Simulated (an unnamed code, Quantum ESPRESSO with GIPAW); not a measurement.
# Two fields, one site: δ_iso and P_Q of 23Na in Na3YCl6

The line of one Na site of Na3YCl6 (atom 8; NaCl6; site symmetry 3) is simulated from calculated parameters (GIPAW shift with PBEsol, against aqueous Na+; field gradient by the unnamed code). Under fast MAS the central transition of 23Na (spin 3/2, |γ|/2π = 11.2688 MHz/T) has its centre of gravity at -6.01 ppm at 9.4 T and at -4.59 ppm at 16.4 T. The cell is the R-3 form of a database entry, atoms and cell relaxed, static and at 0 K.

**Task.** Recover the isotropic shift and the quadrupolar product P_Q. What does that say of C_Q?

1. The centre of gravity is δ_cg = δ_iso − (3/40) F (P_Q/ν0)² × 10⁶, with F = [I(I+1) − 3/4]/[I²(2I−1)²] = 0.3333: a straight line in 1/ν0².

2. ν0 = 105.93 and 184.81 MHz, so 1/ν0² = 8.9122e-05 and 2.9279e-05 MHz⁻².

3. The slope is (-6.01 + 4.59) / (8.9122e-05 − 2.9279e-05) = -2.3729e+04 ppm MHz², and the intercept δ_iso = -4.59 − slope × 2.9279e-05 = -3.9 ppm.

4. P_Q = √(−slope / [(3/40) F × 10⁶]) = 0.97 MHz.

5. P_Q = |C_Q|√(1 + η²/3), so |C_Q| lies between 0.84 (η = 1) and 0.97 MHz (η = 0); the axis through the site fixes η = 0. The calculation has |C_Q| = 0.97 MHz, η_Q = 0.00 and δ_iso = -3.9 ppm. Reading the 9.4 T position as the shift would be off by -2.1 ppm.

Measured cost of this study's runs, whether or not they are used above (PBEsol, Na3YCl6, 10 atoms, k-mesh 3×3×3), on shared hosts:

| program | run | cutoff | hardware | wall time |
| --- | --- | --- | --- | --- |
| unnamed code | SCF and fields at the nuclei | 420 eV | 4 threads of AMD EPYC 9R45 (Zen 5) | 0.63 s |

Each time is that of one step. Some steps read the files of earlier runs, which need not all be listed here.

[Hosts, paths, dates, database ids (printed as entryN), source tags and the programs' standing remarks are cut or masked in the printed files.]

[This study's Quantum ESPRESSO runs used a patched development version (8.0dev).]
